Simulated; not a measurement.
Rows from a G0W0 calculation on LaTaN2O (C2/m) (G0W0 on LDA, plane waves, PAW; 2×2×4 mesh, 340 empty bands, screening to 108 eV), in eV. Spin-orbit coupling is left out.

```tsv
row	Σx	Σc	Vxc	Z
A	-13.39	-4.01	-18.17	0.75
B	-21.97	2.94	-19.26	0.72
C	-20.90	2.74	-18.37	0.72
D	-12.58	-4.81	-18.09	0.75
E	-12.95	-4.22	-17.83	0.76
F	-21.01	2.90	-18.33	0.71
```

Question: Which rows are filled states and which are empty ones, and how can one tell?

Filled: B, C and F. Empty: A, D and E. The sign of Σc tells: for a filled state bare exchange, which holds its interaction with itself, lies below Vxc (Σx − Vxc is -2.5 eV or lower here) and screening gives part back as a positive Σc. For an empty state Σx lies above Vxc (+4.8 eV or more) and the Coulomb hole leaves Σc negative.

Run time: 25 s on 1 × NVIDIA H100 80GB HBM3 (shared by up to 6 runs) with 3 threads of AMD EPYC 7R13 (Zen 3), shared host (G0W0, LDA, LaTaN2O, 10 atoms, k-mesh 2×2×4, cutoff 420 eV, 340 empty bands, screening cutoff 108 eV, contour deformation).

[Paths, hosts, dates, memory and timing lines, banners, echoed tables and standing remarks are left out of the program output.]

[Logs are printed without paths, hosts, clocks, repeated set-up lines and the standing remarks that a program may print on its own settings, such as how far it seeks lower states.]

[Runs of the session that timed out or met a known fault of the program may be left out.]

[Cells called generated may have been cut or substituted from an entry of the Crystallography Open Database or the Materials Project.]

[Hosts, paths, dates, database ids (printed as entryN), source tags and the programs' standing remarks are cut or masked in the printed files.]
